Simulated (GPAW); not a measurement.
# MgTe (Fm-3m): G0W0 on several meshes in GPAW

How does the mesh move the gap of MgTe (Fm-3m)?

Method: LDA and many-body steps on it, plane waves, in GPAW 26.7.0.

This is a report of a sequence of runs, with most program output left out.

## (1) Set-up

The structure is cubic, space group Fm-3m (No. 225). Conventional cell: a = 5.945 Å, b = 5.945 Å, c = 5.945 Å, α = 90.00°, β = 90.00°, γ = 90.00°. Nearest to Mg lie 6 Te at 2.97 Å. Te has 6 Mg at 2.97 Å nearest. Farther neighbours and most contacts between anions are not listed.

Structure file:

```cif
data_structure
_symmetry_space_group_name_H-M 'Fm-3m'
_symmetry_Int_Tables_number 225
_cell_length_a 5.9448
_cell_length_b 5.9448
_cell_length_c 5.9448
_cell_angle_alpha 90.000
_cell_angle_beta 90.000
_cell_angle_gamma 90.000
_cell_volume 210.09
loop_
_atom_site_label
_atom_site_type_symbol
_atom_site_symmetry_multiplicity
_atom_site_Wyckoff_symbol
_atom_site_fract_x
_atom_site_fract_y
_atom_site_fract_z
_atom_site_occupancy
Mg1 Mg 4 a 0.00000 0.00000 0.00000 1
Te1 Te 4 b 0.50000 0.00000 0.00000 1
```

The cell and positions are those that the Materials Project relaxed with its own functionals (PBE, PBE+U or r2SCAN), kept fixed. This is not the form that MgTe usually takes at ambient conditions. Spin-orbit coupling is left out unless a step names it.

## (2) Empty states on the mesh, 4×4×4 mesh, 481 bands

This step: GPAW 26.7.0; DFT, LDA, plane waves, PAW.

The sums over transitions need many empty states on a uniform mesh; this step solves for them.

run.py

```python
import json
import numpy as np
from gpaw.mpi import world
from gpaw import GPAW

calc = GPAW('gs.gpw').fixed_density(kpts={'size': (4, 4, 4), 'gamma': True},
    parallel={'domain': 1, 'band': 1},
    txt='nscf.txt')
calc.diagonalize_full_hamiltonian(nbands=481)
calc.write('full.gpw', mode='all')
res = {}
kpts = calc.get_ibz_k_points()
res['kpts'] = kpts
res['eigenvalues'] = [calc.get_eigenvalues(kpt=k) for k in range(len(kpts))]
res['n_electrons'] = calc.get_number_of_electrons()

if world.rank == 0:
    with open('result.json', 'w') as f:
        json.dump(res, f, default=lambda x: x.tolist())
```

The run is started by

```sh
$ mpirun -n 4 gpaw python run.py
```

Elapsed: 9.1 s, on 4 MPI ranks of Arm Neoverse V1, shared host; peak memory 1.1 GiB; 36 s of CPU time.

This step gave:

- gap: 0.3595 eV
- k of the valence top: 0, 0, 0
- k of the conduction bottom: 0.5, 0.5, 0
- least direct gap: 2.022 eV
- k points computed: 8
- lowest point of the top converged band, above the valence top: 234.9908 eV

On this mesh the gap is 0.360 eV.

## (3) 4×4×4

G0W0 replaces the xc potential by the self-energy, built once from these orbitals. Only a window of levels is corrected, while the sums run over the empty bands that the input names.

This step: G0W0 on LDA, plane waves, PAW.

run.py

```python
import json
import numpy as np
from gpaw.mpi import world
from gpaw.response.g0w0 import G0W0

gw = G0W0('full.gpw',
    filename='gw',
    kpts=[0, 5],
    bands=(6, 10),
    ecut=75,
    nbands=77,
    integrate_gamma='WS',
    ppa=True)
gw.calculate()
res = {mode: {k: v for k, v in r.items() if k != 'sigma_eskwn'}
       for mode, r in gw.all_results.items()}

if world.rank == 0:
    with open('result.json', 'w') as f:
        json.dump(res, f, default=lambda x: x.tolist())
```

The run is started by

```sh
$ mpirun -n 4 gpaw python run.py
```

Wall time 17 s (4 MPI ranks); peak memory 1.1 GiB; 66 s of CPU time.

This step gave:

* G0W0 gap on the points computed: 1.006 eV
* least direct G0W0 gap on the computed points: 3.009 eV
* Z at the valence top: 0.7864
* Z at the conduction bottom: 0.7960
* starting gap on the mesh: 0.3595 eV
* k of the valence top: 0, 0, 0
* k of the conduction bottom: 0.5, 0.5, 0

The gap on the mesh goes from 0.36 eV to 1.01 eV, a correction of +0.65 eV.

## (4) Empty states on the mesh, 6×6×6 mesh, 87 bands

This step: DFT, LDA, plane waves, PAW.

run.py

```python
import json
import numpy as np
from gpaw.mpi import world
from gpaw import GPAW

calc = GPAW('gs.gpw').fixed_density(kpts={'size': (6, 6, 6), 'gamma': True},
    parallel={'domain': 1, 'band': 1},
    txt='nscf.txt')
calc.diagonalize_full_hamiltonian(nbands=87)
calc.write('full.gpw', mode='all')
res = {}
kpts = calc.get_ibz_k_points()
res['kpts'] = kpts
res['eigenvalues'] = [calc.get_eigenvalues(kpt=k) for k in range(len(kpts))]
res['n_electrons'] = calc.get_number_of_electrons()

if world.rank == 0:
    with open('result.json', 'w') as f:
        json.dump(res, f, default=lambda x: x.tolist())
```

The run is started by

```sh
$ mpirun -n 4 gpaw python run.py
```

Run time: 14 s. Hardware: 4 MPI ranks; peak memory 1.1 GiB.

Numbers from this step:

- gap: 0.3595 eV
- k of the valence top: 0, 0, 0
- k of the conduction bottom: 0.5, 0.5, 0
- least direct gap: 2.022 eV
- k points computed: 16
- lowest point of the top converged band, above the valence top: 65.5471 eV

On this mesh the gap is 0.360 eV.

## (5) 6×6×6

This step: G0W0 on LDA, plane waves, PAW.

run.py

```python
import json
import numpy as np
from gpaw.mpi import world
from gpaw.response.g0w0 import G0W0

gw = G0W0('full.gpw',
    filename='gw',
    kpts=[0, 12],
    bands=(6, 10),
    ecut=75,
    nbands=77,
    integrate_gamma='WS',
    ppa=True)
gw.calculate()
res = {mode: {k: v for k, v in r.items() if k != 'sigma_eskwn'}
       for mode, r in gw.all_results.items()}

if world.rank == 0:
    with open('result.json', 'w') as f:
        json.dump(res, f, default=lambda x: x.tolist())
```

The run is started by

```sh
$ mpirun -n 4 gpaw python run.py
```

It took 68 s on 4 MPI ranks; peak memory 1.2 GiB.

This step gave:

| Property | Result |
| --- | --- |
| G0W0 gap on the points computed | 0.9600 eV |
| least direct G0W0 gap on the computed points | 2.971 eV |
| Z at the valence top | 0.7849 |
| Z at the conduction bottom | 0.7953 |
| starting gap on the mesh | 0.3595 eV |
| k of the valence top | 0, 0, 0 |
| k of the conduction bottom | 0.5, 0.5, 0 |

Against G0W0 in GPAW (4×4×4 mesh, 77 bands, screening to 75 eV, Godby-Needs plasmon pole), the gap moves by −0.046 eV.

## (6) Side by side

Times are wall times on 4 MPI ranks of Arm Neoverse V1, shared host, good to a factor of about two.

```
  run   mesh  bands  screening cutoff (eV)  DFT gap (eV)  gap on the mesh (eV)  direct (eV)  time
4×4×4  4×4×4     77                     75         0.360                 1.006        3.009  17 s
6×6×6  6×6×6     77                     75         0.360                 0.960        2.971  68 s
```

## (7) What came out

```yaml
4x4x4: 1.006 eV
6x6x6: 0.960 eV
known_limits: not at the basis limit; no spin-orbit coupling; coarse k mesh
```

What this shows: 6×6×6: −0.046 eV against 4×4×4. Bands and cutoff are finite, so the gap is not at the basis limit. The miss can reach some tenths of an eV and take either sign; the mesh is an error of its own. These stock PAW sets were not made for GW; the filled d or f shell of Te lies in the frozen core, which bears on start and correction. In the G0W0 runs levels were corrected at 2 k points alone, so a gap called «on the mesh» is the least over those, and an edge elsewhere would be missed. The 4×4×4 mesh is coarse for this cell, which bears on the long-range parts of exchange and screening. The many-body steps are scalar-relativistic: spin-orbit coupling is not in them.

[Paths, hosts, dates, memory and timing lines, banners, echoed tables and standing remarks are left out of the program output.]

[Logs are printed without paths, hosts, clocks, repeated set-up lines and the standing remarks that a program may print on its own settings, such as how far it seeks lower states.]

[Runs of the session that timed out or met a known fault of the program may be left out.]

[Hosts, paths, dates, database ids (printed as entryN), source tags and the programs' standing remarks are cut or masked in the printed files.]
